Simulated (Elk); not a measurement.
# RbScS2: what the settings do to the optical spectrum

Settings are changed, step by step, from a base run on RbScS2.

Main program and level: Elk 11.2.3 (patched build); DFT, PBE, all-electron APW+lo, Dirac cores, scalar-relativistic bands, independent-particle optical response without local fields.

### 1. The starting structure

It takes space group R-3m (No. 166, trigonal). The conventional cell has a = 3.830 Å, b = 3.830 Å, c = 22.656 Å, α = 90.00°, β = 90.00°, γ = 120.00°. Rb has 6 S at 3.25 Å nearest. Nearest to Sc lie 6 S at 2.61 Å. Nearest to S lie 3 Sc at 2.61 Å and 3 Rb at 3.25 Å. Farther neighbours and most contacts between anions are not listed.

### 2. Ground state

The self-consistent density comes first; it also tells whether there is a gap, which decides the occupations and the need for a Drude term.

This step: DFT, PBE, all-electron APW+lo, Dirac cores, scalar-relativistic bands, ground state (Elk 11.2.3 (patched build)).

File elk.in:

```
tasks
  0
  120

xctype
  20

nempty
  14

lorbcnd
  .true.

rgkmax
  7.0

swidth
  0.0018375

maxscl
  100

epsengy
  1e-05

sppath
  './'

avec
  3.618731042377 2.089275341441 14.271211693174
  -3.618731042377 2.089275341441 14.271211693174
  0.000000000000 -4.178550682883 14.271211693174

atoms
  3
  'Rb.in'
  1
  0.000000000000 0.000000000000 0.000000000000   0.000 0.000 0.000
  'Sc.in'
  1
  0.500000000000 0.500000000000 0.500000000000   0.000 0.000 0.000
  'S.in'
  2
  0.771890000000 0.771890000000 0.771890000000   0.000 0.000 0.000
  0.228110000000 0.228110000000 0.228110000000   0.000 0.000 0.000

ngridk
  10 10 10
```

Started as:

```bash
OMP_NUM_THREADS=4 elk
```

Numbers of over 12 decimals in the logs are rounded to 6 here.

The log of the run:

```text
┌─────────────────────────┐
│ Elk code version 11.2.3 │
└─────────────────────────┘

All units are atomic (Hartree, Bohr, etc.)

┌─────────────────────────────────────────────────┐
│ Ground-state run starting from atomic densities │
└─────────────────────────────────────────────────┘

Lattice vectors :
   3.618731042       2.089275341       14.27121169
  -3.618731042       2.089275341       14.27121169
   0.000000000      -4.178550683       14.27121169

Reciprocal lattice vectors :
  0.8681475956      0.5012252480      0.1467566418
[...]
interstitial                :    6.345133839
 muffin-tins (core leakage)
  species : 1 (Rb)
[...]
species : 2 (Sc)
[...]
species : 3 (S)
   atom 1                    :    14.58763531     (  0.7072784487E-04)
   atom 2                    :    14.58763531     (  0.7072784487E-04)
 total in muffin-tins        :    83.65486616
 total calculated charge     :    89.99873755
 total charge                :    90.00000000
 error                       :   0.1262446875E-02

┌──────────────────────────────┐
│ Self-consistent loop stopped │
└──────────────────────────────┘

Wrote STATE.OUT
[key lines of the parts left out:]
total energy                :     -4544.3546596948
```

Wall time 63 s (4 threads of Arm Neoverse V2, shared host); peak memory 0.3 GiB; 3.9 min of CPU time.

Numbers from this step:

```
total energy           : -4544 Ha
Fermi energy           : 5.001 eV
DOS at the Fermi level : 2.43e-8 states/eV/cell
gap on the k-mesh      : 1.741 eV
direct gap on the mesh : 2.498 eV
```

There is a gap, 1.74 eV on this mesh (points off the mesh can give less), so no carriers' term is needed.

### 3. Independent particles

The spectrum is a sum over vertical transitions between filled and empty bands at the fixed density, so many empty bands are needed.

This step: DFT, PBE, all-electron APW+lo, Dirac cores, scalar-relativistic bands, independent-particle optical response without local fields (Elk 11.2.3 (patched build)).

Changes to elk.in since step 2:

```diff
@@ -1,4 +1,7 @@
 tasks
-  0
-  120
+  121
+
+optcomp
+  1 1
+  3 3
 
@@ -17,9 +20,7 @@
 swidth
-  0.0018375
+  0.0055124
 
-maxscl
-  100
-
-epsengy
-  1e-05
+wplot
+  400 100 0
+  0.0 0.80849
```

Started as:

```bash
OMP_NUM_THREADS=4 elk
```

The log of the run:

```text
┌─────────────────────────────────┐
│ Elk code version 11.2.3 started │
└─────────────────────────────────┘

Info(readinput): the functional depends on the density's gradient
 muffin-tin radial points multiplied by    2.00000
 (not where nrmtscf is given)

┌────────────────────┐
│ Current task : 121 │
└────────────────────┘

Info(dielectric):
 dielectric tensor written to EPSILON_ij.OUT
 optical conductivity written to SIGMA_ij.OUT
 for components
  i = 1, j = 1
  i = 3, j = 3

┌──────────────────┐
│ Elk code stopped │
└──────────────────┘
```

It took 7.7 s on 4 threads; peak memory 0.07 GiB.

This step gave:

- electronic dielectric constant ε∞, mean over x, y and z (by symmetry where fewer were run): 6.167
- main peak of Im epsilon, first axis: 2.917 eV

The Im ε has structure finer than the step of the table below, so its rows give means over 1 eV, whole bins alone (the curve runs from 0 to 21.9 eV). Peaks (eV: height): E ∥ x 2.9: 7.73, 4.8: 7.19, 7.6: 3.98; E ∥ z 4.8: 7.18, 7.5: 5.95.

Values under the direct gap are tails of Lorentzian lines. Im ε against photon energy; means over each step:

| photon energy (eV) | E ∥ x | E ∥ z |
| --- | --- | --- |
| 1 | 0.119 | 0.0683 |
| 2 | 0.802 | 0.336 |
| 3 | 6.35 | 2.95 |
| 4 | 4.91 | 3.85 |
| 5 | 6.58 | 6.03 |
| 6 | 5.11 | 4.74 |
| 7 | 3.02 | 4.74 |
| 8 | 3.29 | 5.18 |
| 9 | 2.81 | 3.10 |
| 10 | 2.57 | 2.64 |
| 11 | 2.07 | 2.20 |
| 12 | 1.76 | 1.68 |
| 13 | 1.49 | 1.27 |
| 14 | 1.34 | 1.02 |
| 15 | 1.58 | 0.846 |
| 16 | 1.21 | 0.741 |
| 17 | 1.06 | 1.01 |
| 18 | 1.02 | 1.14 |
| 19 | 0.832 | 1.22 |
| 20 | 0.481 | 0.670 |
| 21 | 0.413 | 0.562 |

### 4. RPA with local fields

The induced potential is part of this response.

This step: DFT, PBE, all-electron APW+lo, Dirac cores, scalar-relativistic bands, RPA, optical limit (Elk 11.2.3 (patched build)).

Changes to elk.in since step 3:

```diff
@@ -1,3 +1,9 @@
 tasks
-  121
+  320
+
+fxctype
+  1
+
+gmaxrf
+  2.2
```

Started as:

```bash
OMP_NUM_THREADS=4 elk
```

The log of the run:

```text
┌─────────────────────────────────┐
│ Elk code version 11.2.3 started │
└─────────────────────────────────┘

Info(readinput): the functional depends on the density's gradient
 muffin-tin radial points multiplied by    2.00000
 (not where nrmtscf is given)

┌────────────────────┐
│ Current task : 320 │
└────────────────────┘
```

The job ended after 18 min (4 threads; peak memory 0.31 GiB).

The run was cut off at its time limit.

### 5. ALDA kernel

ALDA on top of RPA lets exchange and correlation respond too.

This step: DFT, PBE, all-electron APW+lo, Dirac cores, scalar-relativistic bands, linear-response TDDFT with the ALDA kernel, optical limit (Elk 11.2.3 (patched build)).

Changes to elk.in since step 4:

```diff
@@ -4,3 +4,3 @@
 fxctype
-  1
+  3
```

Started as:

```bash
OMP_NUM_THREADS=4 elk
```

The log of the run:

```text
┌─────────────────────────────────┐
│ Elk code version 11.2.3 started │
└─────────────────────────────────┘

Info(readinput): the functional depends on the density's gradient
 muffin-tin radial points multiplied by    2.00000
 (not where nrmtscf is given)

Info(elk): several copies of Elk may be running in this path
(this could be intentional, or result from a previous crash,
 or arise from an incorrect MPI compilation)

┌────────────────────┐
│ Current task : 320 │
└────────────────────┘
```

Elapsed: 18 min, on 4 threads; peak memory 0.31 GiB.

The run was cut off at its time limit.

### 6. Loss at finite momentum

At finite momentum transfer the loss function −Im 1/ε shows plasmons and single-particle transitions.

This step: DFT, PBE, all-electron APW+lo, Dirac cores, scalar-relativistic bands, RPA, finite momentum transfer (Elk 11.2.3 (patched build)).

Changes to elk.in since step 5:

```diff
@@ -4,3 +4,3 @@
 fxctype
-  3
+  1
 
@@ -9,5 +9,4 @@
 
-optcomp
-  1 1
-  3 3
+vecql
+  0.200000000000 0.000000000000 0.000000000000
 
@@ -30,3 +29,3 @@
   400 100 0
-  0.0 0.80849
+  0.0 1.10248
```

Started as:

```bash
OMP_NUM_THREADS=4 elk
```

The log of the run:

```text
┌─────────────────────────────────┐
│ Elk code version 11.2.3 started │
└─────────────────────────────────┘

Info(readinput): the functional depends on the density's gradient
 muffin-tin radial points multiplied by    2.00000
 (not where nrmtscf is given)

Info(elk): several copies of Elk may be running in this path
(this could be intentional, or result from a previous crash,
 or arise from an incorrect MPI compilation)

┌────────────────────┐
│ Current task : 320 │
└────────────────────┘
```

Wall time 18 min (4 threads); peak memory 0.31 GiB.

The run was cut off at its time limit.

### 7. Results

```yaml
electronic_dielectric_constant_eps_infinity_mean_over_x_y_and_z_by_symmetry_where_fewer_were_run_independent_particles: 6.17
main_peak_of_im_epsilon_first_axis: 2.92 eV
```

**Reading.** On the mesh the gap is 1.74 eV and the least direct gap 2.50 eV, so on this mesh the band edges lie at different points. Excitons and phonon-assisted transitions are missing, and so are local fields; PBE gaps are as a rule too small, which pulls the onset down and ε∞ up. The sum runs over mesh points, so small or evenly spaced maxima can still be ripples of the mesh. Besides steps told in other documents, this task had 3 steps that ran out of time; those not told in a step above aren't shown.

[Machine, clock and banner lines and Python warnings are left out of the logs.]

[Logs are printed without paths, hosts, clocks, repeated set-up lines and the standing remarks that a program may print on its own settings, such as how far it seeks lower states.]

[Hosts, paths, dates, database ids (printed as entryN), source tags and the programs' standing remarks are cut or masked in the printed files.]
